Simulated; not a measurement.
## AlN (P6_3mc): the host for defect calculations

Aim: the runs on the perfect crystal AlN (P6_3mc) that a defect calculation needs first.

Method: plane-wave PAW DFT, r2SCAN; single point of the host's primitive cell on a dense mesh; PAW set soft_1, in the first sound run; inputs show where later runs differ.

## 1. The starting structure

The structure is hexagonal, space group P6_3mc (No. 186). Conventional cell: a = 3.060 Å, b = 3.060 Å, c = 4.904 Å, α = 90.00°, β = 90.00°, γ = 120.00°. Nearest to Al lie 4 N at 1.86 to 1.87 Å. Nearest to N lie 4 Al at 1.86 to 1.87 Å. Farther neighbours and most contacts between anions are not listed.

## 2. Primitive cell on a dense mesh

A dense mesh gives the host's converged energy, against which the supercell's sampling is tested.

dense/input.yaml

```yaml
crystal:
  lattice:
    - [3.0599240176, 2.82e-08, 0.0]
    - [-1.5299620333, 2.6499719188, 0.0]
    - [0.0, 0.0, 4.9035652766]
  atoms:
    - { symbol: Al, position: [0.6666666667, 0.3333333333, 0.4992033348] }
    - { symbol: Al, position: [0.3333333333, 0.6666666667, 0.9992033348] }
    - { symbol: "N", position: [0.6666666667, 0.3333333333, 0.8807966652] }
    - { symbol: "N", position: [0.3333333333, 0.6666666667, 0.3807966652] }
basis:
  ecutwfc: 500
  xc_grid: 2
hamiltonian:
  xc: r2scan
  pseudopotentials: { kind: paw, paw: { folder: soft_1 } }
kpoints:
  mp_grid: { grid: [10, 10, 6] }
scf:
  occupations: { method: fermi_dirac, width: 0.01 }
  max_iter: 80
```

The run is started by

```sh
> dft run input.yaml --threads 4 --pin off --max-ram 7536MiB --backend cpu --events-out ev --progress --plain --runs-dir out
```

Numbers of over 12 decimals in the logs are rounded to 6 here.

The log of the run:

```text
Engine: dft, aarch64-unknown-linux-gnu
Pseudopotentials: kind: paw
Pseudopotential: Al, paw, valence charge 3, recommended cutoff 500 eV (meta_gga), soft_1/Al.paw
Pseudopotential: N, paw, valence charge 5, recommended cutoff 500 eV (meta_gga), soft_1/N.paw
Functional definition: r2SCAN
  parameter k0 = 0.174
  parameter k1 = 0.065
  parameter a1 = 4.9479
  exchange = r2scan_x(k0 = k0, k1 = k1, a1 = a1)
  correlation = r2scan_c
Crystal: 4 atoms, lattice volume = 39.762 Å³
Basis set: ecut = 500 eV, 1013 PW (Γ), exchange–correlation on 48×48×72 points (8 copies of the dense FFT grid, shifted against one another)
Bands: 12, of which v1, the nominal top of the filled ones, is band 8 counted from 1 (7 counted from 0)
Symmetry: 12 space group operations
Space group: P63mc (ITA 186), of the structure as read, at distance tolerance 3.4e-5 Å
k-points: 56 of 600 (time reversal used)
Non-local potential: Al, projectors of the file, l = 0: 2, l = 1: 2, l = 2: 1
Non-local potential: N, projectors of the file, l = 0: 2, l = 1: 2, l = 2: 1
PAW form: soft (Blöchl's): semilocal exchange-correlation on the pseudo side does not see the compensation charge
PAW frozen core: Al, regenerated for the run's functional (the file was generated under x = pbe(κ = 0.804, μ = 0.219515), c = pbe(β = 0.066725))
PAW frozen core: N, regenerated for the run's functional (the file was generated under x = pbe(κ = 0.804, μ = 0.219515), c = pbe(β = 0.066725))
PAW one-centre angular grid: Al, 302 points (default); XC on 160 Gauss nodes
PAW one-centre angular grid: N, 302 points (default); XC on 160 Gauss nodes
Initial density: superposition of atomic densities (chi_scale 0.1, normalization cell, long waves kept (reshape's long-wave potential 0.00 eV rms))
Initial wavefunctions: pseudopotential atomic-orbital guess
Functional: x = r2scan, c = r2scan; τ floored in thin density (d = 2e-4 eV/Å³)
SCF iter   1: F=—  HF=-1859.121657 eV  |F-HF|=—  |Δ(HF+E_count)|=         —  Δρ=1.43e-1  dr2=9.74e0  dr2_τ=1.18e0  ethr=3.10e-3  ⟨swp⟩=6.1  Hψ=4432  notcnv=0
preconditioner: auto → none  [insulator: Δε(μ)=6.128 eV  Ē_g=15.627 eV  σ=0.010 eV  W_gap=1.00  n_scr=2 (ndim 8)  ℏωp=23.6 eV  f_vac=0.000  D(μ)=0.00/eV (n_scr^D=0)  ε∞_Penn≈3.3]
SCF iter   2: F=—  HF=-1856.928862 eV  |F-HF|=—  |Δ(HF+E_count)|=    2.19e0  Δρ=6.42e-2  dr2=7.71e-1  dr2_τ=4.02e-1  ethr=3.10e-3  ⟨swp⟩=3.4  Hψ=2200  notcnv=0
SCF iter   3: F=—  HF=-1856.908499 eV  |F-HF|=—  |Δ(HF+E_count)|=   2.04e-2  Δρ=2.43e-2  dr2=1.22e-1  dr2_τ=7.45e-3  ethr=3.10e-3  ⟨swp⟩=2.6  Hψ=1602  notcnv=0
SCF iter   4: F=—  HF=-1856.914805 eV  |F-HF|=—  |Δ(HF+E_count)|=   6.31e-3  Δρ=1.79e-3  dr2=9.54e-4  dr2_τ=6.61e-5  ethr=7.62e-4  ⟨swp⟩=2.8  Hψ=1312  notcnv=0
SCF iter   5: F=—  HF=-1856.914683 eV  |F-HF|=—  |Δ(HF+E_count)|=   1.22e-4  Δρ=4.10e-4  dr2=7.15e-5  dr2_τ=2.14e-6  ethr=5.96e-6  ⟨swp⟩=2.8  Hψ=1301  notcnv=0
SCF iter   6: F=—  HF=-1856.914668 eV  |F-HF|=—  |Δ(HF+E_count)|=   1.54e-5  Δρ=2.07e-5  dr2=1.27e-7  dr2_τ=1.11e-8  ethr=4.47e-7  ⟨swp⟩=2.3  Hψ=1016  notcnv=0
SCF iter   7: F=-1856.914668 eV  HF=-1856.914668 eV  |F-HF|=2.59e-9  |Δ(HF+E_count)|=   4.82e-8  Δρ=3.45e-6  dr2=3.57e-9  dr2_τ=1.69e-10  ethr=6.25e-10  ⟨swp⟩=2.0  Hψ=1348  notcnv=0
SCF 1 converged in 7 iterations: F = -1856.914668 eV  dr2 = 3.57e-9
  greatest PAW one-centre occupation: 0.801 electrons in one spin orbital (limit 2), on the N atom at site 3 (counted from 0), in its partial waves of l = 0
SCF converged after 7 iterations
Free energy (F): -1856.914668 eV
Harris-Foulkes:  -1856.914668 eV  (|F-HF|=2.59e-9)
Internal energy: -1856.914668 eV  (E = F + TS)
E sigma→0 (E₀):  -1856.914668 eV
Fermi energy:    10.059236 eV
--- Per-component energies (eV) ---
  E_band       = 29.324687
  E_kinetic    = 319.841065
  E_local      = -413.108874  (includes V_loc(G=0)·N_el)
  E_nonlocal   = 87.981537
  E_hartree    = 154.744705
  E_xc         = -193.921535
  E_vxc        = -237.517373  (∫ρ·V_xc dr)
  E_paw        = -1210.641580  (= ΣΔE_a)
  E_vpaw       = -49.967721  (= ΣTr[D̂ρ^β])
  E_aug_tail   = 0.000034  (compensation charges beyond the density's cutoff)
  E_vtau       = 12.607588  (kinetic-family band-sum trace: ∫τ·v_τ [+ j·A + Jᵃ·Aᵃ] dr)
  E_ewald      = -601.630674
  E_core_change = -0.179346  (= ΣΔE_core)
  E_smearing   = -0.000000  (= −TS)
  E_closure    = 0.000000  (closes the sum)
  Σ components = -1856.914668   (vs F -1856.914668, Δ=0.00e0)
```

Elapsed: 1.5 s, on 4 threads of Arm Neoverse V1, shared host; peak memory 0.33 GiB.

Reading the cycles: dr2 is the Hartree energy of the density residual (eV), the measure of convergence; HF is the Harris–Foulkes estimate of the energy, which meets the free energy F at convergence.

## 3. Self-consistent run

This step: plane-wave PAW DFT, r2SCAN; single point of the defect-free supercell, a test of its k-points; PAW set soft_1.

System of this step: AlN (P6_3mc). The cell holds 72 atoms: 36 Al and 36 N. Its edges and angles: a = 9.180 Å, b = 9.180 Å, c = 9.807 Å, α = 90.0°, β = 90.0°, γ = 120.0°.

pristine.sampling/input.yaml

```yaml
crystal:
  lattice:
    - [9.1797720529, 8.47e-08, 0.0]
    - [-4.5898860998, 7.9499157564, 0.0]
    - [0.0, 0.0, 9.8071305533]
  atoms:
    - { symbol: Al, position: [0.2222222222, 0.1111111111, 0.2496016674] }
    - { symbol: Al, position: [0.1111111111, 0.2222222222, 0.4996016674] }
    - { symbol: "N", position: [0.2222222222, 0.1111111111, 0.4403983326] }
    - { symbol: "N", position: [0.1111111111, 0.2222222222, 0.1903983326] }
    - { symbol: Al, position: [0.2222222222, 0.1111111111, 0.7496016674] }
    - { symbol: Al, position: [0.1111111111, 0.2222222222, 0.9996016674] }
    - { symbol: "N", position: [0.2222222222, 0.1111111111, 0.9403983326] }
    - { symbol: "N", position: [0.1111111111, 0.2222222222, 0.6903983326] }
    - { symbol: Al, position: [0.2222222222, 0.4444444444, 0.2496016674] }
    - { symbol: Al, position: [0.1111111111, 0.5555555556, 0.4996016674] }
    - { symbol: "N", position: [0.2222222222, 0.4444444444, 0.4403983326] }
    - { symbol: "N", position: [0.1111111111, 0.5555555556, 0.1903983326] }
    - { symbol: Al, position: [0.2222222222, 0.4444444444, 0.7496016674] }
    - { symbol: Al, position: [0.1111111111, 0.5555555556, 0.9996016674] }
    - { symbol: "N", position: [0.2222222222, 0.4444444444, 0.9403983326] }
    - { symbol: "N", position: [0.1111111111, 0.5555555556, 0.6903983326] }
    - { symbol: Al, position: [0.2222222222, 0.7777777778, 0.2496016674] }
    - { symbol: Al, position: [0.1111111111, 0.8888888889, 0.4996016674] }
    - { symbol: "N", position: [0.2222222222, 0.7777777778, 0.4403983326] }
    - { symbol: "N", position: [0.1111111111, 0.8888888889, 0.1903983326] }
    - { symbol: Al, position: [0.2222222222, 0.7777777778, 0.7496016674] }
    - { symbol: Al, position: [0.1111111111, 0.8888888889, 0.9996016674] }
    - { symbol: "N", position: [0.2222222222, 0.7777777778, 0.9403983326] }
    - { symbol: "N", position: [0.1111111111, 0.8888888889, 0.6903983326] }
    - { symbol: Al, position: [0.5555555556, 0.1111111111, 0.2496016674] }
    - { symbol: Al, position: [0.4444444444, 0.2222222222, 0.4996016674] }
    - { symbol: "N", position: [0.5555555556, 0.1111111111, 0.4403983326] }
    - { symbol: "N", position: [0.4444444444, 0.2222222222, 0.1903983326] }
    - { symbol: Al, position: [0.5555555556, 0.1111111111, 0.7496016674] }
    - { symbol: Al, position: [0.4444444444, 0.2222222222, 0.9996016674] }
    - { symbol: "N", position: [0.5555555556, 0.1111111111, 0.9403983326] }
    - { symbol: "N", position: [0.4444444444, 0.2222222222, 0.6903983326] }
    - { symbol: Al, position: [0.5555555556, 0.4444444444, 0.2496016674] }
    - { symbol: Al, position: [0.4444444444, 0.5555555556, 0.4996016674] }
    - { symbol: "N", position: [0.5555555556, 0.4444444444, 0.4403983326] }
    - { symbol: "N", position: [0.4444444444, 0.5555555556, 0.1903983326] }
    - { symbol: Al, position: [0.5555555556, 0.4444444444, 0.7496016674] }
    - { symbol: Al, position: [0.4444444444, 0.5555555556, 0.9996016674] }
    - { symbol: "N", position: [0.5555555556, 0.4444444444, 0.9403983326] }
    - { symbol: "N", position: [0.4444444444, 0.5555555556, 0.6903983326] }
    - { symbol: Al, position: [0.5555555556, 0.7777777778, 0.2496016674] }
    - { symbol: Al, position: [0.4444444444, 0.8888888889, 0.4996016674] }
    - { symbol: "N", position: [0.5555555556, 0.7777777778, 0.4403983326] }
    - { symbol: "N", position: [0.4444444444, 0.8888888889, 0.1903983326] }
    - { symbol: Al, position: [0.5555555556, 0.7777777778, 0.7496016674] }
    - { symbol: Al, position: [0.4444444444, 0.8888888889, 0.9996016674] }
    - { symbol: "N", position: [0.5555555556, 0.7777777778, 0.9403983326] }
    - { symbol: "N", position: [0.4444444444, 0.8888888889, 0.6903983326] }
    - { symbol: Al, position: [0.8888888889, 0.1111111111, 0.2496016674] }
    - { symbol: Al, position: [0.7777777778, 0.2222222222, 0.4996016674] }
    - { symbol: "N", position: [0.8888888889, 0.1111111111, 0.4403983326] }
    - { symbol: "N", position: [0.7777777778, 0.2222222222, 0.1903983326] }
    - { symbol: Al, position: [0.8888888889, 0.1111111111, 0.7496016674] }
    - { symbol: Al, position: [0.7777777778, 0.2222222222, 0.9996016674] }
    - { symbol: "N", position: [0.8888888889, 0.1111111111, 0.9403983326] }
    - { symbol: "N", position: [0.7777777778, 0.2222222222, 0.6903983326] }
    - { symbol: Al, position: [0.8888888889, 0.4444444444, 0.2496016674] }
    - { symbol: Al, position: [0.7777777778, 0.5555555556, 0.4996016674] }
    - { symbol: "N", position: [0.8888888889, 0.4444444444, 0.4403983326] }
    - { symbol: "N", position: [0.7777777778, 0.5555555556, 0.1903983326] }
    - { symbol: Al, position: [0.8888888889, 0.4444444444, 0.7496016674] }
    - { symbol: Al, position: [0.7777777778, 0.5555555556, 0.9996016674] }
    - { symbol: "N", position: [0.8888888889, 0.4444444444, 0.9403983326] }
    - { symbol: "N", position: [0.7777777778, 0.5555555556, 0.6903983326] }
    - { symbol: Al, position: [0.8888888889, 0.7777777778, 0.2496016674] }
    - { symbol: Al, position: [0.7777777778, 0.8888888889, 0.4996016674] }
    - { symbol: "N", position: [0.8888888889, 0.7777777778, 0.4403983326] }
    - { symbol: "N", position: [0.7777777778, 0.8888888889, 0.1903983326] }
    - { symbol: Al, position: [0.8888888889, 0.7777777778, 0.7496016674] }
    - { symbol: Al, position: [0.7777777778, 0.8888888889, 0.9996016674] }
    - { symbol: "N", position: [0.8888888889, 0.7777777778, 0.9403983326] }
    - { symbol: "N", position: [0.7777777778, 0.8888888889, 0.6903983326] }
basis:
  ecutwfc: 500
  xc_grid: 2
hamiltonian:
  xc: r2scan
  pseudopotentials: { kind: paw, paw: { folder: soft_1 } }
kpoints:
  mp_grid: { grid: [1, 1, 1], shift: [0.25, 0.25, 0.25] }
scf:
  occupations: { method: fermi_dirac, width: 0.01 }
  max_iter: 80
```

The log of the run:

```text
[...]
Crystal: 72 atoms, lattice volume = 715.709 Å³
Basis set: ecut = 500 eV, 18143 PW (Γ), exchange–correlation on 144×144×144 points (8 copies of the dense FFT grid, shifted against one another)
Bands: 216, of which v1, the nominal top of the filled ones, is band 144 counted from 1 (143 counted from 0)
Symmetry: 36 space group operations
k-points: 1
[...]
SCF iter   1: F=—  HF=-33464.728905 eV  |F-HF|=—  |Δ(HF+E_count)|=         —  Δρ=1.43e-1  dr2=1.74e2  dr2_τ=2.12e1  ethr=3.10e-3  ⟨swp⟩=6.0  Hψ=863  notcnv=0  defer=42
[...]
SCF iter   3: F=—  HF=-33425.147884 eV  |F-HF|=—  |Δ(HF+E_count)|=    3.87e0  Δρ=2.46e-2  dr2=2.74e0  dr2_τ=1.55e-1  ethr=3.10e-3  ⟨swp⟩=3.0  Hψ=296  notcnv=0  defer=14
automatic band count: iteration 3 solves 166 bands in place of 216: the levels show a gap, and the empty bands left out lie too high to hold charge; the band table lists the bands solved (type scf.n_extra_bands for more)
SCF iter   4: F=—  HF=-33425.475557 eV  |F-HF|=—  |Δ(HF+E_count)|=   3.28e-1  Δρ=2.36e-3  dr2=3.20e-2  dr2_τ=3.14e-3  ethr=9.53e-4  ⟨swp⟩=3.0  Hψ=303  notcnv=0  defer=14
[...]
SCF iter   8: F=-33425.472326 eV  HF=-33425.472326 eV  |F-HF|=1.46e-10  |Δ(HF+E_count)|=   1.34e-8  Δρ=2.67e-7  dr2=4.24e-10  dr2_τ=2.50e-11  ethr=3.18e-11  ⟨swp⟩=1.0  Hψ=426  notcnv=0
SCF 1 converged in 8 iterations: F = -33425.472326 eV  dr2 = 4.24e-10
[...]
SCF converged after 8 iterations
Free energy (F): -33425.472326 eV
[...]
Internal energy: -33425.472326 eV  (E = F + TS)
E sigma→0 (E₀):  -33425.472326 eV
Fermi energy:    10.325207 eV
[...]
```

Run time: 9.6 s. Hardware: 4 threads; peak memory 1.4 GiB; 36 s of CPU time.

Numbers from this step:

| Quantity | Value |
| --- | --- |
| energy over dense mesh | -0.01400 eV/atom |

[end of part 1 of 3]

[Logs are printed without paths, hosts, clocks, repeated set-up lines and the standing remarks that a program may print on its own settings, such as how far it seeks lower states.]

[Hosts, paths, dates, database ids (printed as entryN), source tags and the programs' standing remarks are cut or masked in the printed files.]

[Runs of the host that timed out are not shown.]

[For some hosts the program warned that the k-mesh of the response run may be too coarse for force constants and the static dielectric constant; such warnings are not always shown.]
